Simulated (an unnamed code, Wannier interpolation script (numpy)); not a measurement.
# Strain and the Hall conductivities of CoO, part 2 of 2

Aim: follow the Hall conductivities of CoO as the cell is strained.

unnamed code; PBE, plane waves, spinors with spin–orbit coupling; Wannier interpolation.

So far. Step 5 (The state with spin–orbit coupling, the unnamed code): The run ends ferromagnetic, in the typed pattern. Step 6 (Wannier functions): The run wrote the overlaps, projections and energies for the next step.

### 7. Interpolation on dense meshes

Level of this step: Wannier interpolation of PBE plane-wave DFT on spinors with spin-orbit coupling, norm-conserving fully relativistic potentials; rigid bands, intrinsic parts; majority spin along the axis (Wannier interpolation script (numpy)).

The script again builds its own model from the overlaps and sums it.

The input, berry.in:

```
seed = w
model = projections
fermi_energy = 14.97082
temperature = 200
threads = 2
electrons = 15
moments = 0.000 0.000 2.511  -0.000 -0.000 0.684
meshes = 30 30 30  60 60 60  90 90 90
reduce_mesh = true
outer_window = -5.76 29.22
frozen_window = -5.76 16.53
subspace_iterations = 15
spread_steps = 150
start = atomic
broadening = 0.2
plane = -0.5 -0.0 -0.5  1 0 0  0 0 1
plane_points = 61
node_window = 0.2
node_mesh = 14
tight_binding_limit = true
bands_file = bands.tsv
path = 0 0 0  0 -0 0.5  0.25 0.25 0.25  -0 0.5 0  0 0 0  0.5 0.5 -0.5
check_window = 1.5
```

On the command line:

```sh
python berry.py berry.in
```

Numbers of over 12 decimals in the logs are rounded to 6 here.

The log of the run:

```text
Wannier interpolation of Berry-phase quantities

 bands 34, functions 20, k-points 216 (6 6 6), neighbours 12
 states in the outer window: 20 to 25; frozen: 16 to 19
 subspace: Omega_I = 11.9008 A^2 after 15 iterations; least singular value of the projections 4.09e-01; spread descent 17 steps; share on the trial orbitals 0.9943
 total spread 13.9105 A^2
   n      centre (A)                     spread (A^2)
   1    0.0000    0.0000    0.0000     1.8165
   2    0.0000    0.0000    0.0000     1.9017
   3    0.0000    0.0000    0.0000     0.4089
   4    0.0000    0.0000    0.0000     0.4536
   5    0.0000    0.0000    0.0000     0.4735
   6    0.0000    0.0000    0.0000     0.5372
[...]
sums are averaged over 16 operations of the point group (8 with time reversal)
 Fermi level of the model for 15 electrons at 200 K: 14.9746 eV (+4 meV from the typed one)

 bands on the path within 1.5 eV of the Fermi level: miss against the run's own, r.m.s. 6.7 meV, largest 60 meV (720 levels)
 model ready after 17 s

 anomalous Hall conductivity at the Fermi level (S/cm)
   mesh            T = 0: yz          zx          xy    |  T: yz          zx          xy       seconds   points summed
   30   30   30          0.0         0.0      -932.7  |         0.0         0.0      -831.4      18.9     27000
   60   60   60          0.0         0.0      -913.7  |         0.0         0.0      -832.1      15.4     22032
   90   90   90          0.0         0.0      -903.8  |         0.0         0.0      -827.7      41.6     62208
 mesh 30 30 30: spin Hall z:xy x:yz y:zx    -427.5      72.2      69.7; orbital    -857.8    -847.4   -1028.9; Nernst   0.000   0.000   2.493
 mesh 60 60 60: spin Hall z:xy x:yz y:zx    -427.7      72.0      70.3; orbital    -860.6    -852.3   -1036.1; Nernst   0.000   0.000   2.495
 mesh 90 90 90: spin Hall z:xy x:yz y:zx    -427.6      72.1      70.2; orbital    -862.3    -852.0   -1036.1; Nernst   0.000   0.000   2.430
 without the off-diagonal position elements, mesh 60 60 60, at T:         0.0         0.0      -836.1
 largest part removed by the averaging on the shifted mesh 30 30 30 (noise of model and mesh): ahc 5, shc 2, ohc 30

 at the Fermi level, T = 200 K: states below 15.000, density of states 3.471 /eV a cell
 anomalous Nernst conductivity yz zx xy (A/(m K)):     0.000     0.000     2.430
 plasma energies xx yy zz (eV):    2.384    2.384    2.708
 spin moment of the model (muB):    0.000    0.000    2.958
 orbital moment about the atoms (muB):   0.0000   0.0000   0.2029
 spin Hall conductivity ((hbar/e) S/cm); rows current, columns field
   x         0.0        0.0        0.0
             0.0        0.0       72.1
             0.0      -70.2        0.0
   y         0.0        0.0      -72.1
             0.0        0.0        0.0
            70.2        0.0        0.0
   z         0.0     -427.6        0.0
           427.6        0.0        0.0
             0.0        0.0        0.0
 orbital (atom-centred) Hall conductivity ((hbar/e) S/cm); rows current, columns field
   x         0.0        0.0        0.0
             0.0        0.0     -852.0
             0.0     1036.1        0.0
   y         0.0        0.0      852.0
             0.0        0.0        0.0
         -1036.1        0.0        0.0
   z         0.0     -862.3        0.0
           862.3        0.0        0.0
             0.0        0.0        0.0
[...]
curvature map on 61 x 61 points: largest |Omega| x y z (A^2)       86.9       86.9       45.5

 touching points of neighbouring bands within 0.2 eV: 34 found (15 s; the search isn't exhaustive)
    k (fractional)              lower band  E-EF (eV)  Chern number
  -0.0021   0.0021   0.2126       15      -0.175 line or unresolved
   0.2132  -0.2132   0.0003       15      -0.172 line or unresolved
  -0.2132   0.2132   0.0003       15      -0.172 line or unresolved
   0.1121   0.1121   0.3879       15       0.111 line or unresolved
  -0.1121  -0.1121  -0.3879       15       0.111 line or unresolved
   0.3879   0.3879   0.1121       15       0.111 line or unresolved
  -0.3879  -0.3879  -0.1121       15       0.111 line or unresolved
  -0.2330   0.2330  -0.2499       15      -0.048 line or unresolved
   0.2330  -0.2330  -0.2499       15      -0.048 line or unresolved
  -0.1558   0.1558  -0.2589       15      -0.044 line or unresolved
   0.1558  -0.1558  -0.2589       15      -0.044 line or unresolved
   0.2096  -0.2096   0.0051       15      -0.189 line or unresolved
  -0.2096   0.2096   0.0051       15      -0.189 line or unresolved
  -0.1370   0.1370   0.2448       15      -0.087 line or unresolved
   0.1370  -0.1370   0.2448       15      -0.087 line or unresolved
  -0.2103   0.2103  -0.0046       15      -0.185 line or unresolved
   0.2103  -0.2103  -0.0046       15      -0.185 line or unresolved
   0.2119  -0.2119   0.0031       15      -0.178 line or unresolved
  -0.2119   0.2119   0.0031       15      -0.178 line or unresolved
  -0.2632   0.2632   0.1660       15      -0.033 line or unresolved
   0.2632  -0.2632   0.1660       15      -0.033 line or unresolved
   0.2651  -0.2651  -0.1741       15      -0.029 line or unresolved
  -0.2651   0.2651  -0.1741       15      -0.029 line or unresolved
   0.0234   0.0235  -0.0235       17       0.002 line or unresolved
  -0.2387   0.2387   0.2448       15      -0.048 line or unresolved
   0.2387  -0.2387   0.2448       15      -0.048 line or unresolved
   0.1544  -0.1544   0.2582       15      -0.046 line or unresolved
  -0.1544   0.1544   0.2582       15      -0.046 line or unresolved
   0.2363  -0.2363  -0.2470       15      -0.048 line or unresolved
  -0.2363   0.2363  -0.2470       15      -0.048 line or unresolved
   0.2563  -0.2563   0.2240       15      -0.044 line or unresolved
  -0.2563   0.2563   0.2240       15      -0.044 line or unresolved
  -0.1460   0.1460  -0.2527       15      -0.061 line or unresolved
   0.1460  -0.1460  -0.2527       15      -0.061 line or unresolved

 done after 122 s
```

Wall time 2 min (2 threads of Arm Neoverse N1, shared host); peak memory 0.29 GiB; 3.6 min of CPU time.

The model follows the run's bands within 1.5 eV of the Fermi energy to 6.7 meV r.m.s. and 60 meV at worst, inside the 50 and 400 meV that were set as limits.

On the meshes from coarse to fine the Hall conductivity along the spin axis at 200 K reads -831, -832 and -828 S/cm. The last step changes it by under 1 %, so at the Fermi energy the sum has settled for this model.

On the meshes from coarse to fine the spin Hall component z:xy at 200 K reads -428, -428 and -428 (hbar/e) S/cm. The last step changes it by under 1 %, so at the Fermi energy the sum has settled for this model.

### 8. The other members

The remaining members follow the same steps, on meshes that follow the cell. Their meshes and the values on the three meshes of the zone sum are listed; a run whose values don't stand shows the reason.

| run | SCF mesh | Wannier mesh | finest sum | net moment (μB) | Hall value where the run is magnetic, else spin Hall, on the three meshes |
| --- | --- | --- | --- | --- | --- |
| axial strain -0.040 | 10×10×10 | 6×6×6 | 90×90×90 | 2.92 | 8, 4, 5 |
| axial strain +0.040 | 10×10×10 | 7×7×7 | 77×77×77 | 2.94 | -911, -908, -907 |
| axial strain +0.020 | 10×10×10 | 6×6×6 | 90×90×90 | 2.96 | -1009, -999, -1008 |

### 9. Side by side

| run | Hall conductivity along the spin axis (S/cm) | spin Hall conductivity ((hbar/e) S/cm) | miss along the path near the Fermi energy, r.m.s. (eV) | core-minutes |
| --- | --- | --- | --- | --- |
| unstrained | -832 | -422 | 0.00724 | 10 |
| volume strain -0.030 | -828 | -428 | 0.00670 | 9.0 |
| axial strain -0.040 | 5 | -36 | 0.00527 | 10 |
| axial strain +0.040 | -907 | -521 | 0.00467 | 8.5 |
| axial strain +0.020 | -1008 | -527 | 0.00541 | 8.7 |

The runs together. The anomalous Hall conductivity by shift of the Fermi energy, zero at the neutral filling:

| shift of the Fermi energy (eV) | unstrained (S/cm) | volume strain -0.030 (S/cm) | axial strain -0.040 (S/cm) | axial strain +0.040 (S/cm) | axial strain +0.020 (S/cm) |
| --- | --- | --- | --- | --- | --- |
| -1.50 | -16.2 | -10.8 | -87.8 | 6.8 | 29.7 |
| -1.35 | 8.2 | -15.2 | -37.8 | -4.3 | 24.4 |
| -1.20 | -18.3 | 18.8 | 5.1 | -37.5 | -2.3 |
| -1.05 | 65.6 | 81.6 | 66.3 | -6.4 | 59 |
| -0.90 | 5.9 | 4.2 | 12.1 | -53.1 | 35.4 |
| -0.75 | -31 | 12.2 | -35.5 | -94.7 | -79.4 |
| -0.60 | 7.7 | 31.8 | -18.3 | -129 | -72.9 |
| -0.45 | 41 | 103 | 63.2 | -137 | -55 |
| -0.30 | 190 | 118 | -183 | -133 | 184 |
| -0.15 | -157 | -114 | 76.1 | -179 | -114 |
| 0.00 | -832 | -828 | 5.4 | -907 | -1008 |
| 0.15 | -369 | -392 | -362 | -234 | -408 |
| 0.30 | 18.6 | 20.5 | -134 | 8.3 | 22.8 |
| 0.45 | 26.4 | 26.5 | 5.4 | 18.8 | 26.7 |
| 0.60 | 34.3 | 36.4 | -11.8 | 28.2 | 34.7 |
| 0.75 | 42.2 | 45.6 | 21 | 37.6 | 40.7 |
| 0.90 | 62.8 | 61.5 | 61.7 | 51.4 | 52.5 |
| 1.05 | 175 | 113 | 133 | 82.9 | 83 |
| 1.20 | 62.8 | 91 | 42.2 | 95 | 57 |
| 1.35 | 69.4 | 119 | 32.4 | 170 | 28 |
| 1.50 | 66.8 | 135 | 47.7 | 22.7 | 8.1 |

### 10. Summary of results

```json
{
  "Hall conductivity along the spin axis, unstrained": "-832 S/cm",
  "Hall conductivity along the spin axis, volume strain -0.030": "-828 S/cm",
  "Hall conductivity along the spin axis, axial strain -0.040": "5 S/cm, in doubt",
  "Hall conductivity along the spin axis, axial strain +0.040": "-907 S/cm",
  "Hall conductivity along the spin axis, axial strain +0.020": "-1008 S/cm"
}
```

**Reading.** The Hall conductivity along the spin axis spans -1008 to 5, but some of these values are in doubt, so no trend is shown. Atoms moved with the cell and were not relaxed. In doubt for axial strain -0.040: the Hall value (on the coarsest mesh the averaging over the point group removed a part that isn't small against it). The net moments of the self-consistent runs, an atom, are 1.48 μB (unstrained), 1.46 μB (volume strain -0.030), 1.46 μB (axial strain -0.040), 1.47 μB (axial strain +0.040) and 1.48 μB (axial strain +0.020). The last mesh step of the sums reaches 8.6 S/cm, and differences under that aren't resolved. Some of the Wannier steps also ran the program's own minimisation, which adds to their cost and isn't used in the sums. Axial strain changes the main axis by the stated share at fixed volume. Only the intrinsic part is computed; wherever there are carriers, scattering adds side-jump and skew parts of either sign. The typed magnetic state was kept; it was not shown to be the lowest, and a real sample may order otherwise. Without a Hubbard U, semilocal functionals describe the d shells of such compounds poorly.

[Logs and program files are shortened in this print: banners, set-up blocks, solver, clock and traceback lines can be left out without a mark of their own.]

[Logs are printed without paths, hosts, clocks, repeated set-up lines and the standing remarks that a program may print on its own settings, such as how far it seeks lower states.]

[Hosts, paths, dates, database ids (printed as entryN), source tags and the programs' standing remarks are cut or masked in the printed files.]

[Where a cell is said to come from a database of computed structures, the database is the Materials Project.]

[Lattice constants of own cells that a recipe calls measured were typed without a cited source.]
